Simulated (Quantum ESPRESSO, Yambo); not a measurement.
# Excitons of SnS2 (Berndtite-2T): kernels and approximations, part 3 of 4

How far does the k mesh set the exciton binding of SnS2 (Berndtite-2T)?

Quantum ESPRESSO 7.5 and Yambo 5.3.0; PBE and many-body steps on it, plane waves. Known limits of the many-body steps: not at the basis limit; no spin-orbit coupling; bindings not settled in the k mesh.

So far. Step 11 (Finite momentum (q 3)): The lowest state lies at 2.465 eV.

The database entry behind the starting cell differs from later determinations by our own check (c about 0.5 % short), so it need not match the best structure at ambient conditions.

## 12. RPA with local fields (no direct term)

Level of this step: Bethe-Salpeter equation on PBE with a scissors shift, plane waves, norm-conserving pseudopotentials (Yambo).

Input file bse10.in:

```
optics
bss
bse
em1s
dipoles
rim_cut
RandQpts= 1000000
RandGvec= 1 RL
Chimod= "HARTREE"
BSKmod= "HARTREE"
BSEmod= "resonant"
BSSmod= "h"
BSENGexx= 30 Ry
BSENGBlk= 6 Ry
% BSEQptR
 1 | 1 |
%
% BSEBands
 13 | 21 |
%
% BEnRange
 0 | 8 | eV
%
% BDmRange
 0.1 | 0.1 | eV
%
BEnSteps= 161
% BLongDir
 1 | 0 | 0 |
%
% BndsRnXs
 1 | 50 |
%
NGsBlkXs= 6 Ry
% LongDrXs
 1 | 1 | 1 |
%
% KfnQP_E
 0.951 | 1.0 | 1.0 |
%
BSHayTrs= -0.02
```

The run is started by

```console
OMP_NUM_THREADS=1 mpirun -n 4 yambo -F bse10.in -J bse10,bse3_W -C bse10 > bse10.log
```

What it wrote:

```text
 Yambo, version 5.3.0

 [02] CORE Variables Setup
 =========================

  [... cell, symmetries and grids as in the set-up ...]

  [02.05] Energies & Occupations
  ==============================

  [X] === General ===
  [X] Electronic Temperature                        :  0.000000  0.000000 [eV K]
  [X] Bosonic    Temperature                        :  0.000000  0.000000 [eV K]
  [X] Finite Temperature mode                       : no
  [X] El. density                                   :  0.50524E+24 [cm-3]
[...]
[08.02] BSE solver(s) @q1
  =========================

  [08.03] Haydock Solver in the optics basis @q1 using the hermitian scheme
  =========================================================================

  Accuracy (requested)      : -0.020000 [o/o]

  [WARNING] [EPS_extend] Possible inaccuracy in the EPS prolungation

  [WARNING] [EPS_extend] Possible inaccuracy in the EPS prolungation

  [WARNING] [EPS_extend] Possible inaccuracy in the EPS prolungation

[...]
[WARNING] [EPS_extend] Possible inaccuracy in the EPS prolungation

  [WARNING] [EPS_extend] Possible inaccuracy in the EPS prolungation
  Iterations                :  131

 [11] Game Over & Game summary
```

Hardware: 4 MPI ranks of Arm Neoverse V1, shared host.

Numbers from this step:

```yaml
transitions_in_the_window: 2880
direct_gap_of_the_transition_levels: 2.897 eV
```

The ε₂ has structure finer than the step of the table below, so its rows give means over 0.25 eV, whole bins alone (the curve runs from 0 to 8 eV). Peaks (eV: height): BSE 3.550: 5.88, 5.000: 17.9, 5.350: 13.8, 6.050: 15.6; no electron-hole interaction 3.550: 6.73, 4.950: 24.5, 5.350: 16.5, 6.000: 17.8.

Field along x; broadening 0.1 eV; transition window only. Limits: finite bands, cutoff and mesh; no spin-orbit coupling. Table of ε₂ by photon energy; means over each step:

```
photon energy (eV)     BSE  no electron-hole interaction
              0.25  0.0562                        0.0629
              0.50  0.0625                        0.0701
              0.75  0.0700                        0.0789
              1.00  0.0793                        0.0895
              1.25  0.0909                         0.103
              1.50   0.106                         0.120
              1.75   0.126                         0.143
              2.00   0.156                         0.177
              2.25   0.204                         0.230
              2.50   0.312                         0.346
              2.75   0.859                         0.907
              3.00    1.29                          1.35
              3.25    1.76                          1.91
              3.50    4.92                          5.51
              3.75    3.61                          4.19
              4.00    3.78                          4.55
              4.25    4.16                          5.46
              4.50    4.77                          5.73
              4.75    7.33                          11.7
              5.00    15.4                          20.1
              5.25    11.7                          14.6
              5.50    12.3                          13.2
              5.75    11.5                          13.1
              6.00    13.8                          15.6
              6.25    9.62                          11.3
              6.50    8.92                          12.4
              6.75    8.59                          10.1
              7.00    7.97                          10.1
              7.25    7.94                          8.28
              7.50    7.51                          6.98
              7.75    6.96                          7.92
```

## 13. Solver that the build lacks

Input file bse11.in:

```
optics
bss
bse
em1s
dipoles
rim_cut
RandQpts= 1000000
RandGvec= 1 RL
Chimod= "HARTREE"
BSKmod= "SEX"
BSEmod= "resonant"
BSSmod= "s"
BSENGexx= 30 Ry
BSENGBlk= 6 Ry
% BSEQptR
 1 | 1 |
%
% BSEBands
 14 | 19 |
%
% BEnRange
 0 | 6 | eV
%
% BDmRange
 0.1 | 0.1 | eV
%
BEnSteps= 121
% BLongDir
 1 | 0 | 0 |
%
% BndsRnXs
 1 | 50 |
%
NGsBlkXs= 6 Ry
% LongDrXs
 1 | 1 | 1 |
%
% KfnQP_E
 0.951 | 1.0 | 1.0 |
%
WRbsWF
```

The run is started by

```console
OMP_NUM_THREADS=1 mpirun -n 4 yambo -F bse11.in -J bse11,bse3_W -C bse11 > bse11.log
```

What it wrote:

```text
 Yambo, version 5.3.0

 [02] CORE Variables Setup
 =========================

  [... cell, symmetries and grids as in the set-up ...]

  [02.05] Energies & Occupations
  ==============================

  [X] === General ===
  [X] Electronic Temperature                        :  0.000000  0.000000 [eV K]
  [X] Bosonic    Temperature                        :  0.000000  0.000000 [eV K]
  [X] Finite Temperature mode                       : no
  [X] El. density                                   :  0.50524E+24 [cm-3]
  [X] Fermi Level                                   :  7.581525 [eV]

  [X] === Gaps and Widths ===
  [X] Conduction Band Min                           :  1.460546 [eV]
  [X] Valence Band Max                              :  0.000000 [eV]
  [X] Filled Bands                                  :  17
  [X] Empty Bands                                   :   18   88
  [X] Direct Gap                                    :  1.945997 [eV]
  [X] Direct Gap localized at k                     :  11
  [X] Indirect Gap                                  :  1.460546 [eV]
  [X] Indirect Gap between kpts                     :   1  11
  [X] Last valence band width                       :  1.432691 [eV]
  [X] 1st conduction band width                     :  1.663301 [eV]

 [03] Transferred momenta grid and indexing
 ==========================================

 IBZ Q-points                                      :  24
 BZ  Q-points                                      :  144

 K/Q-points units:
 rlu = crystal or reduced units; cc = cartesian coordinates; iku = interal k-units

 Q [ 1]         [rlu]:  0.000000  0.000000  0.000000
 Q [ 2]         [rlu]:  0.000000  0.000000  0.250000
 Q [ 3]         [rlu]:  0.000000  0.000000 -0.500000
[...]
[K+QP] Fermi Level                                :  0.000000 [eV]

  [K+QP] === Gaps and Widths ===
  [K+QP] Conduction Band Min                        :  2.411546 [eV]
  [K+QP] Valence Band Max                           :  0.000000 [eV]
  [K+QP] Filled Bands                               :  17
  [K+QP] Empty Bands                                :   18   88
  [K+QP] Direct Gap                                 :  2.896997 [eV]
  [K+QP] Direct Gap localized at k                  :  11
  [K+QP] Indirect Gap                               :  2.411546 [eV]
  [K+QP] Indirect Gap between kpts                  :   1  11
  [K+QP] Last valence band width                    :  1.432691 [eV]
  [K+QP] 1st conduction band width                  :  1.663301 [eV]

  [coarse-grid] Minimum Bare Gap        [ev]:  1.460546
  [coarse-grid] Minimum Gap Correction  [ev]:  0.951000

  Eqp @ K [ 1]
  -128.9701  -84.7497  -84.7497  -84.7443  -20.9940  -20.9940  -20.9511  -20.9231
  -20.92306 -13.88476 -11.79338  -5.67304  -0.65769  -0.65769  -0.38620  -0.38620
    0.00000   2.91774   4.60589   6.38614   6.38614   9.84593  10.41953  10.41953
[...]
Eqp @ K [ 2]
[...]
Eqp @ K [ 3]
[...]
Eqp @ K [ 8]
[...]
Eqp @ K [ 9]
[...]
[... 53 further rows ...]
   12.17828  13.11585  14.64035  15.19203  16.26231  16.78858  17.40821  18.01689
   18.90711  19.70211  20.92510  21.21593  22.26076  22.91344  23.57944  24.04365

 [06] Dipoles
 ============

  [06.01] Setup: observables and procedures
  =========================================

  [WARNING] [r,Vnl^pseudo] included in position and velocity dipoles.

  [WARNING] In case H contains other non local terms, these are neglected

 [07] Static Dielectric Matrix
 =============================

    [08.01.05.02] Main kernel loop
    ==============================

    [08.01.05.03] Wave-Function Phases
    ==================================

    [BSE] WF phases found       :  77.08333 [o/o]

   [08.01.06] BSE solver(s) @q1
   ============================

 [11] Game Over & Game summary
```

The run ended normally, though the input holds a fault or crude settings.

The fault put into this input: solver that the build lacks.

## 14. Empty states on the mesh, 9×9×6 mesh, 34 bands

This step: Quantum ESPRESSO 7.5; DFT, PBE, plane waves, norm-conserving pseudopotentials.

Input file pw.in:

```
&control
  calculation = 'nscf'
  prefix = 'x'
  outdir = 'o'
  pseudo_dir = 'pseudo'
/
&system
  ibrav = 0
  nat = 3
  ntyp = 2
  ecutwfc = 84.0
  nbnd = 34
  force_symmorphic = .true.
/
&electrons
  conv_thr = 1e-9
  electron_maxstep = 80
  diago_full_acc = .true.
  diago_thr_init = 5e-6
/
ATOMIC_SPECIES
  Sn 118.71 Sn.upf
  S 32.06 S.upf
CELL_PARAMETERS angstrom
  3.6390000000 -0.0000000000 0.0000000000
  -1.8195000000 3.1514664444 0.0000000000
  0.0000000000 0.0000000000 5.8680000000
ATOMIC_POSITIONS crystal
  Sn 0.0000000000 0.0000000000 0.0000000000
  S 0.3333333333 0.6666666667 0.2500000000
  S 0.6666666667 0.3333333333 0.7500000000
K_POINTS automatic
  9 9 6 0 0 0
```

The run is started by

```console
OMP_NUM_THREADS=1 mpirun -n 4 pw.x -nk 4 -in pw.in > pw.out
```

What it wrote:

```text
[banner, memory and clock lines left out]
Program PWSCF v.7.5 starts

     Atomic positions and unit cell read from directory:
     o/x.save/

     Message from routine setup:
     using ibrav=0 with symmetry is DISCOURAGED, use correct ibrav instead

     G-vector sticks info

     bravais-lattice index     =            0
     lattice parameter (alat)  =       6.8767  a.u.
     unit-cell volume          =     454.1313 (a.u.)^3
     number of atoms/cell      =            3
     number of atomic types    =            2
     number of electrons       =        34.00
[...]
25.8689  25.8689

          k = 0.0000 0.0000 0.1034 (  5871 PWs)   bands (ev):

[...]
25.0401  25.0401

          k = 0.0000 0.0000 0.2067 (  5888 PWs)   bands (ev):

[...]
7.3047  10.4859  11.3004  12.8163  12.8163  16.4319  16.6073  16.6073
    17.4962  19.7035  19.7035  19.7423  20.4753  20.6748  20.6748  23.7325
    23.7325  23.9245

          k = 0.0000 0.0000-0.3101 (  5900 PWs)   bands (ev):

     [... further k-points ...]

     highest occupied, lowest unoccupied level (ev):     7.5815    8.9744

     XML data file, pseudopotentials, collected wavefunctions
```

Elapsed: 22 s, on 4 MPI ranks; peak memory 0.3 GiB.

This step gave:

```yaml
gap: 1.393 eV
k_of_the_valence_top: 0, 0, 0
k_of_the_conduction_bottom: 0, 0.4444, 0.3333
least_direct_gap: 1.957 eV
k_points_computed: 62
lowest_point_of_the_top_converged_band_above_the_valence_top: 16.13 eV
```

On this mesh the gap is 1.393 eV.

## 15. Conversion and set-up

This step: Yambo 5.3.0; conversion and set-up on PBE, plane waves, norm-conserving pseudopotentials.

The run is started by

```console
(cd o/x.save; p2y > p2y.log; mv SAVE ../..); yambo > setup.log
```

What it wrote:

```text
 Yambo, version 5.3.0

 [02] CORE Variables Setup
 =========================

  [02.01] Unit cells
  ==================

  Cell kind             :  HCP
  Atoms in the cell     :  Sn  S
  number of Sn atoms    :  1
  number of S  atoms    :  2

  List of atomic masses
  Mass of Sn    :  118.7100
  Mass of S     :  32.06000

  List of atomic coordinates    : [cc]
  Sn1       :  0.000000  0.000000  0.000000  order 1
  S1       : -0.34384E-09   3.9703       2.7722      order 2
  S2       :  3.438357  1.985136  8.316685  order 3

[...]
Q [ 1]         [rlu]:  0.000000  0.000000  0.000000
 Q [ 2]         [rlu]:  0.000000  0.000000  0.166667
 Q [ 3]         [rlu]:  0.000000  0.000000  0.333333
[...]
Q [ 8]         [rlu]: -0.94330E-17  0.11111     -0.50000
 Q [ 9]         [rlu]: -0.18866E-16  0.22222       0.0000
 Q [10]         [rlu]: -0.18866E-16  0.22222      0.16667
     [... 38 further rows ...]
 Q [49]         [rlu]: -0.94330E-17  0.11111     -0.16667
 Q [50]         [rlu]: -0.94330E-17  0.11111     -0.33333

 Remaining 12 points informations can be written running with -fatlog

  [03.01] X indexes
  =================

   [03.01.01] Sigma indexes
   ========================

 [06] Game Over & Game summary
```

## 16. k mesh (9×9×6)

This step: Bethe-Salpeter equation on PBE with a scissors shift, plane waves, norm-conserving pseudopotentials.

Input file bse13.in:

```
optics
bss
bse
em1s
dipoles
rim_cut
RandQpts= 1000000
RandGvec= 1 RL
Chimod= "HARTREE"
BSKmod= "SEX"
BSEmod= "resonant"
BSSmod= "h"
BSENGexx= 30 Ry
BSENGBlk= 4 Ry
% BSEQptR
 1 | 1 |
%
% BSEBands
 13 | 20 |
%
% BEnRange
 0 | 6 | eV
%
% BDmRange
 0.1 | 0.1 | eV
%
BEnSteps= 121
% BLongDir
 1 | 0 | 0 |
%
% BndsRnXs
 1 | 34 |
%
NGsBlkXs= 4 Ry
% LongDrXs
 1 | 1 | 1 |
%
% KfnQP_E
 0.951 | 1.0 | 1.0 |
%
BSHayTrs= -0.02
```

The run is started by

```console
OMP_NUM_THREADS=1 mpirun -n 4 yambo -F bse13.in -J bse13 -C bse13 > bse13.log
```

What it wrote:

```text
 Yambo, version 5.3.0

 [02] CORE Variables Setup
 =========================

  [... cell, symmetries and grids as in the set-up ...]

  [02.05] Energies & Occupations
  ==============================

  [X] === General ===
  [X] Electronic Temperature                        :  0.000000  0.000000 [eV K]
  [X] Bosonic    Temperature                        :  0.000000  0.000000 [eV K]
  [X] Finite Temperature mode                       : no
  [X] El. density                                   :  0.50524E+24 [cm-3]
[...]
============================

   [08.01.07] Haydock Solver in the optics basis @q1 using the hermitian scheme
   ============================================================================

   Accuracy (requested)      : -0.020000 [o/o]

   [WARNING] [EPS_extend] Possible inaccuracy in the EPS prolungation

   [WARNING] [EPS_extend] Possible inaccuracy in the EPS prolungation

   [WARNING] [EPS_extend] Possible inaccuracy in the EPS prolungation

[...]
[WARNING] [EPS_extend] Possible inaccuracy in the EPS prolungation

   [WARNING] [EPS_extend] Possible inaccuracy in the EPS prolungation
   Iterations                :  110

 [11] Game Over & Game summary
```

Numbers from this step:

```yaml
transitions_in_the_window: 7290
direct_gap_of_the_transition_levels: 2.908 eV
```

The ε₂ has structure finer than the step of the table below, so its rows give means over 0.2 eV, whole bins alone (the curve runs from 0 to 6 eV). Peaks (eV: height): BSE 4.50: 26.6, 5.50: 17.5; no electron-hole interaction 4.00: 5.76, 4.95: 16.3, 5.95: 15.4.

Field along x; broadening 0.1 eV; transition window only. Limits: finite bands, cutoff and mesh; no spin-orbit coupling; exciton not shown settled in the k mesh. The ε₂ by photon energy; means over each step:

```
photon energy (eV)     BSE  no electron-hole interaction
               0.2  0.0721                        0.0541
               0.4  0.0794                        0.0589
               0.6  0.0881                        0.0644
               0.8  0.0984                        0.0707
               1.0   0.111                        0.0782
               1.2   0.126                        0.0872
               1.4   0.145                        0.0980
               1.6   0.169                         0.111
               1.8   0.202                         0.128
               2.0   0.248                         0.151
               2.2   0.319                         0.182
               2.4   0.452                         0.230
               2.6   0.859                         0.323
               2.8    1.93                         0.630
               3.0    2.42                          1.30
               3.2    4.43                          1.51
               3.4    6.23                          2.89
               3.6    6.67                          3.93
               3.8    7.83                          4.23
               4.0    7.11                          5.38
               4.2    13.4                          3.94
               4.4    24.3                          4.74
               4.6    20.9                          7.52
               4.8    13.1                          12.4
               5.0    10.8                          15.5
               5.2    12.2                          12.5
               5.4    14.0                          12.5
               5.6    13.5                          11.2
               5.8    9.63                          12.8
```

The window of bands is narrower than in the first exciton run, so this row is not like for like with it.

The program warns that the window of bands cuts a degenerate level, which breaks the symmetry of states and spectrum.

## 17. Empty states on the mesh, 12×12×6 mesh, 34 bands

This step: Quantum ESPRESSO 7.5; DFT, PBE, plane waves, norm-conserving pseudopotentials.

Changes to pw.in since step 14:

```diff
@@ -32,2 +32,2 @@
 K_POINTS automatic
-  9 9 6 0 0 0
+  12 12 6 0 0 0
```

The run is started by

```console
OMP_NUM_THREADS=1 mpirun -n 4 pw.x -nk 4 -in pw.in > pw.out
```

What it wrote:

```text
[banner, memory and clock lines left out]
Program PWSCF v.7.5 starts

     Atomic positions and unit cell read from directory:
     o/x.save/

     Message from routine setup:
     using ibrav=0 with symmetry is DISCOURAGED, use correct ibrav instead

     G-vector sticks info

     bravais-lattice index     =            0
     lattice parameter (alat)  =       6.8767  a.u.
     unit-cell volume          =     454.1313 (a.u.)^3
     number of atoms/cell      =            3
     number of atomic types    =            2
     number of electrons       =        34.00
[...]
3        S      tau(   3) = (   0.5000000   0.2886751   1.2093982  )

     number of k points=   100

     Number of k-points >= 100: set verbosity='high' to print them.

     Dense  grid:    47183 G-vectors     FFT dimensions: (  45,  45,  72)

     The potential is recalculated from file :
     o/x.save/charge-density

     Starting wfcs are   21 randomized atomic wfcs +   13 random wfcs

     Band Structure Calculation

     End of band structure calculation

     Number of k-points >= 100: set verbosity='high' to print the bands.

     highest occupied, lowest unoccupied level (ev):     7.5884    9.0056

     XML data file, pseudopotentials, collected wavefunctions
```

Wall time 34 s (4 MPI ranks); peak memory 0.3 GiB; 2.3 min of CPU time.

This step gave:

```
gap                                                           : 1.417 eV
k of the valence top                                          : 0.0833, 0.0833, 0
k of the conduction bottom                                    : 0, 0.4167, 0.3333
least direct gap                                              : 1.963 eV
k points computed                                             : 100
lowest point of the top converged band, above the valence top : 16.11 eV
```

On this mesh the gap is 1.417 eV.

## 18. Conversion and set-up

This step: Yambo 5.3.0; conversion and set-up on PBE, plane waves, norm-conserving pseudopotentials.

The run is started by

```console
(cd o/x.save; p2y > p2y.log; mv SAVE ../..); yambo > setup.log
```

What it wrote:

```text
 Yambo, version 5.3.0

 [02] CORE Variables Setup
 =========================

  [02.01] Unit cells
  ==================

  Cell kind             :  HCP
  Atoms in the cell     :  Sn  S
  number of Sn atoms    :  1
  number of S  atoms    :  2

  List of atomic masses
  Mass of Sn    :  118.7100
  Mass of S     :  32.06000

  List of atomic coordinates    : [cc]
  Sn1       :  0.000000  0.000000  0.000000  order 1
  S1       : -0.34384E-09   3.9703       2.7722      order 2
  S2       :  3.438357  1.985136  8.316685  order 3

[...]
BZ  Q-points                                      :   864

 K/Q-points units:
 rlu = crystal or reduced units; cc = cartesian coordinates; iku = interal k-units

 Q [  1]        [rlu]:  0.000000  0.000000  0.000000
 Q [  2]        [rlu]:  0.000000  0.000000  0.166667
 Q [  3]        [rlu]:  0.000000  0.000000  0.333333
[...]
[... 38 further rows ...]
 Q [ 49]        [rlu]:  0.166667  0.166667  0.000000
 Q [ 50]        [rlu]:  0.166667  0.166667  0.166667

 Remaining 50 points informations can be written running with -fatlog

  [03.01] X indexes
  =================

   [03.01.01] Sigma indexes
   ========================

 [06] Game Over & Game summary
```

(Part 3 of 4 ends here.)

[Paths, hosts, dates, memory and timing lines, banners, echoed tables and standing remarks are left out of the program output.]

[Logs are printed without paths, hosts, clocks, repeated set-up lines and the standing remarks that a program may print on its own settings, such as how far it seeks lower states.]

[Runs of the session that timed out or met a known fault of the program may be left out.]

[Hosts, paths, dates, database ids (printed as entryN), source tags and the programs' standing remarks are cut or masked in the printed files.]
